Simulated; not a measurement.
# AlN (F-43m):Al_N, thermodynamic levels from a 54-atom cell

Wanted: the transition levels of a antisite in AlN (F-43m), from a cell of 54 host atoms with 1 N taken out and 1 Al put in.

Main program and level: unnamed code; place-levels on r2SCAN runs: charge-transition levels and formation energies with image-charge correction and potential alignment at the atomic sites.

## 1. Set-up

The cell holds 54 atoms: 28 Al and 26 N. Its edges and angles: a = 9.270 Å, b = 9.270 Å, c = 9.270 Å, α = 60.0°, β = 60.0°, γ = 60.0°. It derives from AlN (space group F-43m). Nearest the centre at fractional (0.417, 0.417, 0.417): Al28 at 0.00 Å, Al27 at 1.89 Å, Al45 at 1.89 Å, Al33 at 1.89 Å, Al29 at 1.89 Å, N40 at 3.09 Å, N44 at 3.09 Å, N34 at 3.09 Å.

Structure file:

```xyz
54
Lattice="0.0000 6.5546 6.5546 6.5546 0.0000 6.5546 6.5546 6.5546 0.0000" Properties=species:S:1:pos:R:3 pbc="T T T"
Al    0.0000    0.0000    0.0000
N     1.0924    1.0924    1.0924
Al    2.1849    2.1849    0.0000
N     3.2773    3.2773    1.0924
Al    4.3698    4.3698    0.0000
N     5.4622    5.4622    1.0924
Al    2.1849    0.0000    2.1849
N     3.2773    1.0924    3.2773
Al    4.3698    2.1849    2.1849
N     5.4622    3.2773    3.2773
Al    6.5546    4.3698    2.1849
N     7.6471    5.4622    3.2773
Al    4.3698    0.0000    4.3698
N     5.4622    1.0924    5.4622
Al    6.5546    2.1849    4.3698
N     7.6471    3.2773    5.4622
Al    8.7395    4.3698    4.3698
N     9.8320    5.4622    5.4622
Al    0.0000    2.1849    2.1849
N     1.0924    3.2773    3.2773
Al    2.1849    4.3698    2.1849
N     3.2773    5.4622    3.2773
Al    4.3698    6.5546    2.1849
N     5.4622    7.6471    3.2773
Al    2.1849    2.1849    4.3698
N     3.2773    3.2773    5.4622
Al    4.3698    4.3698    4.3698
Al    5.4622    5.4622    5.4622
Al    6.5546    6.5546    4.3698
N     7.6471    7.6471    5.4622
Al    4.3698    2.1849    6.5546
N     5.4622    3.2773    7.6471
Al    6.5546    4.3698    6.5546
N     7.6471    5.4622    7.6471
Al    8.7395    6.5546    6.5546
N     9.8320    7.6471    7.6471
Al    0.0000    4.3698    4.3698
N     1.0924    5.4622    5.4622
Al    2.1849    6.5546    4.3698
N     3.2773    7.6471    5.4622
Al    4.3698    8.7395    4.3698
N     5.4622    9.8320    5.4622
Al    2.1849    4.3698    6.5546
N     3.2773    5.4622    7.6471
Al    4.3698    6.5546    6.5546
N     5.4622    7.6471    7.6471
Al    6.5546    8.7395    6.5546
N     7.6471    9.8320    7.6471
Al    4.3698    4.3698    8.7395
N     5.4622    5.4622    9.8320
Al    6.5546    6.5546    8.7395
N     7.6471    7.6471    9.8320
Al    8.7395    8.7395    8.7395
N     9.8320    9.8320    9.8320
```

The host's dielectric constants go in as inputs: 4.64 for the electrons alone, 8.52 with the ions, computed on the host (DFPT, PBEsol, on the r2SCAN cell), and a cell off the functional's own equilibrium shifts the ionic part.

The cell's shortest repeat is 9.3 Å.

## 2. The runs of each charge state

A transition level is the Fermi level at which two charge states cost the same, so each charge needs its own total energy, at its own relaxed structure.

Random displacements of about 0.05 Å break the site symmetry at the start, so that the relaxation can reach a distorted minimum if there is one. Forces are taken at one point at (¼, ¼, ¼). The cell holds 2 electrons more than the neutral one, with a uniform background that keeps it neutral on the whole.

The sampling was tested on the host first: at the k-points planned (1x1x1 shifted 0.25 0.25 0.25) its energy lies 0.045 eV an atom from the dense-mesh value, so the final energies take a denser sampling.

One of the inputs; charge, spin and start change from state to state.

qm2.relax/input.yaml reads:

```yaml
crystal:
  lattice:
    - [0.0, 2.18487925, 2.18487925]
    - [2.18487925, 0.0, 2.18487925]
    - [2.18487925, 2.18487925, 0.0]
  atoms:
    - { symbol: Al, position: [0.0, 0.0, 0.0] }
    - { symbol: "N", position: [0.25, 0.25, 0.25] }
  supercell: [3, 3, 3]
  defects: [{ substitution: { at: 27, symbol: Al } }]
total_charge: -2
basis:
  ecutwfc: 500
  xc_grid: 2
hamiltonian:
  xc: r2scan
kpoints:
  mp_grid: { grid: [1, 1, 1], shift: [0.25, 0.25, 0.25] }
scf:
  occupations: { method: fixed }
  max_iter: 80
output:
  forces: true
  charged_corrections: { epsilon: 4.64, static_epsilon: 8.52 }
relax:
  f_tol: 0.02
  max_steps: 80
  random_displacement: { amplitude: 0.05, seed: 9921 }
checkpoint:
  write: "../qm2.relax.run"
  compress: false
  write_wavefunctions: true
  write_every: 100000
```

Started as:

```
dft run input.yaml --threads 4 --pin off --max-ram 7536MiB --backend cpu --events-out ev --progress --plain --runs-dir out
```

Defect states can disperse in a cell of this size, so the energy is taken again at a 2×2×2 shifted mesh, on the relaxed structure.

The run of this state that the levels use, under r2SCAN:

qm2.point/input.yaml reads:

```yaml
crystal:
  checkpoint: "../qm2.relax.run"
  host: checkpoint
total_charge: -2
basis:
  ecutwfc: 500
  xc_grid: 2
hamiltonian:
  xc: r2scan
kpoints:
  mp_grid: { grid: [2, 2, 2], shift: [0.5, 0.5, 0.5] }
scf:
  occupations: { method: fermi_dirac, width: 0.01 }
  max_iter: 80
output:
  forces: true
  eigenvalues: true
  charged_corrections:
    epsilon: 4.64
    static_epsilon: 8.52
    defect_position: [0.416667, 0.416667, 0.416667]
  eigenstates: { localisation: true }
  populations: true
checkpoint:
  read: "../qm2.relax.run"
  write: "../qm2.point.run"
  compress: false
  write_wavefunctions: false
  write_every: 100000
```

Relaxations under r2SCAN at one point at (¼, ¼, ¼); times on 4 threads of Arm Neoverse V1, shared host:

| charge | moment (μB) | occupations | outcome | steps | largest displacement against the far atoms (Å) | time |
| --- | --- | --- | --- | --- | --- | --- |
| −2 | 0 | fixed | converged | 8 | 0.28 | 63 s |
| −1 | 1 | fixed | converged | 9 | 0.34 | 3 min |
| 0 | 0 | fixed | not converged | - | - | 45 s |
| 0 | 0 | fermi-dirac | converged | 23 | 0.95 | 3.1 min |
| +1 | 1 | fixed | converged | 9 | 0.40 | 5.6 min |
| +2 | 0 | fixed | converged | 24 | 1.79 | 2.8 min |
| −2 | 2 | fixed | converged | 10 | 0.51 | 3.4 min |
| 0 | 2 | fixed | converged | 7 | 0.40 | 2.3 min |
| +2 | 2 | fixed | converged | 35 | 1.71 | 11 min |

Single points under r2SCAN at a 2×2×2 shifted mesh; times on 4 threads of Arm Neoverse V1, shared host:

| charge | moment (μB) | occupations | outcome | time |
| --- | --- | --- | --- | --- |
| −2 | 0 | fermi-dirac | converged | 46 s |
| −1 | 1 | fermi-dirac | converged | 2 min |
| 0 | 0 | fermi-dirac | converged | 46 s |
| +1 | 1 | fermi-dirac | converged | 2.4 min |
| +2 | 0 | fermi-dirac | converged | 44 s |
| −2 | 2 | fermi-dirac | converged | 1.9 min |
| 0 | 2 | fermi-dirac | converged | 2.3 min |
| +2 | 2 | fermi-dirac | converged | 2.3 min |

Distances (Å) from Al28 to the nearest atoms after relaxation with r2SCAN:

| charge | moment (μB) | 1. | 2. | 3. | 4. | 5. | 6. |
| --- | --- | --- | --- | --- | --- | --- | --- |
| −2 | 0 | Al 2.16 | Al 2.16 | Al 2.16 | Al 2.17 | N 3.18 | N 3.18 |
| −2 | 2 | Al 2.21 | Al 2.21 | Al 2.21 | Al 2.26 | N 3.05 | N 3.06 |
| −1 | 1 | Al 2.18 | Al 2.19 | Al 2.19 | Al 2.22 | N 3.11 | N 3.11 |
| 0 | 0 | N 2.03 | Al 2.17 | Al 2.23 | Al 2.24 | Al 2.59 | N 2.65 |
| 0 | 2 | Al 2.19 | Al 2.25 | Al 2.25 | Al 2.25 | N 3.12 | N 3.12 |
| +1 | 1 | Al 2.26 | Al 2.28 | Al 2.28 | Al 2.29 | N 3.13 | N 3.14 |
| +2 | 0 | N 1.87 | N 1.87 | N 1.87 | Al 2.27 | Al 2.40 | Al 2.40 |
| +2 | 2 | N 1.88 | N 1.90 | N 1.91 | Al 2.31 | Al 2.32 | Al 2.38 |

## 3. Levels against the band edges, r2SCAN

A charged cell interacts with its images and the background, and its potential has another zero than the host's. place-levels removes the first by a point-charge model, screened by the static dielectric constant since the ions have relaxed around the charge, and the second by comparing potentials at atoms far from the defect.

The host is a run of the defect-free crystal in the same cutoffs, grids and k-points, so that basis and sampling errors cancel in part in the differences. The host is run in a cell of 2 atoms on a matching mesh. Its band edges are searched through the zone by a band path, so the gap is smaller than, or equal to, that on the mesh. Chemical potentials are energies per atom of N (N2 molecule) and Al (fcc), run with the same functional and cutoff.

levels.point.yaml reads:

```yaml
host:
  run: host.point.run
states: [qm2.point.run, qm1_M1.point.run, q0.point.run, qp1_M1.point.run, qp2.point.run, qm2_M2.point.run, q0_M2.point.run, qp2_M2.point.run]
geometry_from:
  qm2.point.run: qm2.relax.run
  qm1_M1.point.run: qm1_M1.relax.run
  q0.point.run: q0.relax_smeared.run
  qp1_M1.point.run: qp1_M1.relax.run
  qp2.point.run: qp2.relax.run
  qm2_M2.point.run: qm2_M2.relax.run
  q0_M2.point.run: q0_M2.relax.run
  qp2_M2.point.run: qp2_M2.relax.run
  host.point.run: host.relax.run
chemical_potentials:
  "N":
    energy: -384.812052
    dataset: "<sha256 of the dataset>"
  Al:
    energy: -540.416008
    dataset: <sha256 of the dataset>
epsilon: 4.64
static_epsilon: 8.52
vertical:
  - { from: qm2.point.run, to: qm2.point_neutral.run }
  - { from: qm1_M1.point.run, to: qm1_M1.point_neutral.run }
  - { from: qp1_M1.point.run, to: qp1_M1.point_neutral.run }
  - { from: qp2.point.run, to: qp2.point_neutral.run }
  - { from: qm2_M2.point.run, to: qm2_M2.point_neutral.run }
  - { from: qp2_M2.point.run, to: qp2_M2.point_neutral.run }
```

Started as:

```
dft place-levels levels.point.yaml -- --threads 4 --pin off --max-ram 7536MiB
```

Numbers of over 12 decimals in the logs are rounded to 6 here.

What it wrote:

```text
[... repeated set-up lines and file paths are left out, and long positions are rounded to six places ...]
(+2/+1) 3.428 eV above the valence edge, 0.498 eV under the conduction edge; not on the lower envelope
(+1/0) 2.878 eV above the valence edge, 1.048 eV under the conduction edge; not on the lower envelope
(0/-1) 3.715 eV above the valence edge, 0.211 eV under the conduction edge
(-1/-2) 4.158 eV above the valence edge (+4.512 eV without the band-filling correction), in the conduction band
(+2/0) 3.153 eV above the valence edge, 0.773 eV under the conduction edge: charges between them are lowest nowhere
formation energy of charge +2: +6.779 eV with the Fermi level at the valence edge
formation energy of charge +1: +10.207 eV with the Fermi level at the valence edge
formation energy of charge 0: +13.085 eV with the Fermi level at the valence edge
formation energy of charge -1: +16.800 eV with the Fermi level at the valence edge
formation energy of charge -2: +20.958 eV with the Fermi level at the valence edge
vertical -2 to 0: no energy, since no alignment is typed
  the change from vertical[0].from (qm2.point.run) to vertical[0].to (qm2.point_neutral.run): by its potential at epsilon 4.64 it stands at 0.411 0.409 0.411, with an rms radius of about 2.0 Å (1.1 1.2 1.1 Å across the planes of the cell's vectors); [...]
vertical -1 to 0: no energy, since no alignment is typed
  the change from vertical[1].from (qm1_M1.point.run) to vertical[1].to (qm1_M1.point_neutral.run): by its potential at epsilon 4.64 it stands at 0.419 0.407 0.416, with an rms radius of about 2.1 Å (1.3 1.2 1.2 Å across the planes of the cell's vectors); [...]
vertical +1 to 0: no energy, since no alignment is typed
  the change from vertical[2].from (qp1_M1.point.run) to vertical[2].to (qp1_M1.point_neutral.run): by its potential at epsilon 4.64 it stands at 0.411 0.404 0.403, with an rms radius of about 1.5 Å (0.8 0.9 0.9 Å across the planes of the cell's vectors); [...]
vertical +2 to 0: no energy, since no alignment is typed
  the change from vertical[3].from (qp2.point.run) to vertical[3].to (qp2.point_neutral.run): by its potential at epsilon 4.64 it stands at 0.431 0.432 0.356, with an rms radius of about 3.3 Å (1.8 1.8 1.9 Å across the planes of the cell's vectors); [...]
vertical -2 to 0: no energy, since no alignment is typed
  the change from vertical[4].from (qm2_M2.point.run) to vertical[4].to (qm2_M2.point_neutral.run): by its potential at epsilon 4.64 it stands at 0.408 0.348 0.349, with an rms radius of about 3.0 Å (2.3 1.4 1.4 Å across the planes of the cell's vectors); [...]
vertical +2 to 0: no energy, since no alignment is typed
  the change from vertical[5].from (qp2_M2.point.run) to vertical[5].to (qp2_M2.point_neutral.run): by its potential at epsilon 4.64 it stands at 0.409 0.380 0.430, with an rms radius of about 3.0 Å (1.6 2.0 1.6 Å across the planes of the cell's vectors); [...]
  edges by r2scan, gap 3.926 eV; the host is sampled to repeats of 18.54 Å
  the defect's cells are sampled to repeats of 18.54 Å, like sampling
  charge +2: -25230.0370 eV with its correction of +1.235 eV, at epsilon 8.52, aligned at sites: +0.0262 eV, mean over 19 atomic sites at or beyond 4.63 Å from the host's site at [0.4168, 0.4168, 0.4168] by the defect at [0.4167, 0.4167, 0.4167], with [...]
  charge +1: -25219.9032 eV with its correction of +0.377 eV, at epsilon 8.52, aligned at sites: +0.0815 eV, mean over 19 atomic sites at or beyond 4.63 Å from the host's site at [0.4168, 0.4168, 0.4168] by the defect at [0.4167, 0.4167, 0.4167], with [...]
  charge 0: +0.000 eV for its dipole among its images, +0.000 omitted
  charge -1: -25199.8977 eV with its correction of +0.147 eV, at epsilon 8.52, aligned at sites: +0.1487 eV, mean over 19 atomic sites at or beyond 4.63 Å from the host's site at [0.4168, 0.4168, 0.4168] by the defect at [0.4167, 0.4167, 0.4167], with [...]
  charge -2: -25188.6793 eV with its correction of +0.820 eV, at epsilon 8.52, aligned at sites: +0.1813 eV, mean over 19 atomic sites at or beyond 4.63 Å from the host's site at [0.4168, 0.4168, 0.4168] by the defect at [0.4167, 0.4167, 0.4167], with [...]
  charge +2: states[4] (qp2.point.run) stands 0.335 eV higher, with a moment of 0.00 μB against 2.00
  charge 0: states[2] (q0.point.run) stands 0.167 eV higher, with a moment of 0.00 μB against 2.00
  charge -2: states[5] (qm2_M2.point.run) stands 0.178 eV higher, with a moment of 2.00 μB against 0.00
  of states[7] (qp2_M2.point.run): it parts from the run at its places by a charge that spreads by about 2 Å along one vector (1.3 Å or more is wide), by its potential at epsilon 4.64, taken for that of held ions (one typed too small widens it), where the [...]
  of states[3] (qp1_M1.point.run): stability_check_not_made
  of states[6] (q0_M2.point.run): its alignment with the host at atomic sites is doubtful: the mean over the far sites moves by +0.1416 eV from their farther parts to their nearer, more than 0.05 eV. [...]
  of states[1] (qm1_M1.point.run): its alignment with the host at atomic sites is doubtful: the mean over the far sites moves by +0.2653 eV from their farther parts to their nearer, more than 0.05 eV. [...]
  of states[0] (qm2.point.run): it parts from the run that its charge is read beside by 2 carriers, of which the mean alone is read, by its potential at epsilon 4.64, taken for that of held ions (one typed too small widens it): that is narrow, but one of them [...]
  of states[4] (qp2.point.run): it parts from the run at its places by a charge that spreads by about 1.9 Å along one vector (1.3 Å or more is wide), by its potential at epsilon 4.64, taken for that of held ions (one typed too small widens it), where the cell [...]
  of states[2] (q0.point.run): its alignment with the host at atomic sites is doubtful: the mean over the far sites moves by +0.0699 eV from their farther parts to their nearer, more than 0.05 eV. [...]
  of states[5] (qm2_M2.point.run): it parts from the run at its places by a charge that spreads by about 2.3 Å along one vector (1.3 Å or more is wide), by its potential at epsilon 4.64, taken for that of held ions (one typed too small widens it), where the [...]
  of vertical[0].from (qm2.point.run): it parts from the run that its charge is read beside by 2 carriers, of which the mean alone is read, by its potential at epsilon 4.64, taken for that of held ions (one typed too small widens it): that is narrow, but one [...]
  vertical[0].to (qm2.point_neutral.run): levels filled in part (TS 0.019 eV): its energy is of no whole electron's
  of vertical[1].from (qm1_M1.point.run): stability_check_not_made
  vertical[1].to (qm1_M1.point_neutral.run): levels filled in part (TS 0.004 eV): its energy is of no whole electron's
  of vertical[2].from (qp1_M1.point.run): stability_check_not_made
  vertical[2].to (qp1_M1.point_neutral.run): levels filled in part (TS 0.012 eV): its energy is of no whole electron's
  of vertical[3].from (qp2.point.run): its sublattices stand up to 0.0051 Å off the host's, which by the two runs' forces adds about -0.01 eV to its energy against the host's, and moves the band edges: relax the crystal first, and build the cells on it; [...]
  vertical[3].to (qp2.point_neutral.run): levels filled in part (TS 0.007 eV): its energy is of no whole electron's
  of vertical[4].from (qm2_M2.point.run): stability_check_not_made; [...]
  vertical[4].to (qm2_M2.point_neutral.run): levels filled in part (TS 0.004 eV): its energy is of no whole electron's
  of vertical[5].from (qp2_M2.point.run): stability_check_not_made; [...]
  vertical[5].to (qp2_M2.point_neutral.run): levels filled in part (TS 0.005 eV): its energy is of no whole electron's
```

It took 0.87 s on 4 threads of Arm Neoverse V1, shared host.

[end of part 1 of 2]

[Logs are printed without paths, hosts, clocks, repeated set-up lines and the standing remarks that a program may print on its own settings, such as how far it seeks lower states.]

[Hosts, paths, dates, database ids (printed as entryN), source tags and the programs' standing remarks are cut or masked in the printed files.]

[Where a table of states has a column of steps, it counts the stored structures, which are thinned; the runs took as many ionic steps or more.]

[A defect's name tells the site on which it was built; relaxed atoms can leave that site.]

[For some hosts the program warned that the k-mesh of the response run may be too coarse for force constants and the static dielectric constant; such warnings are not shown here.]
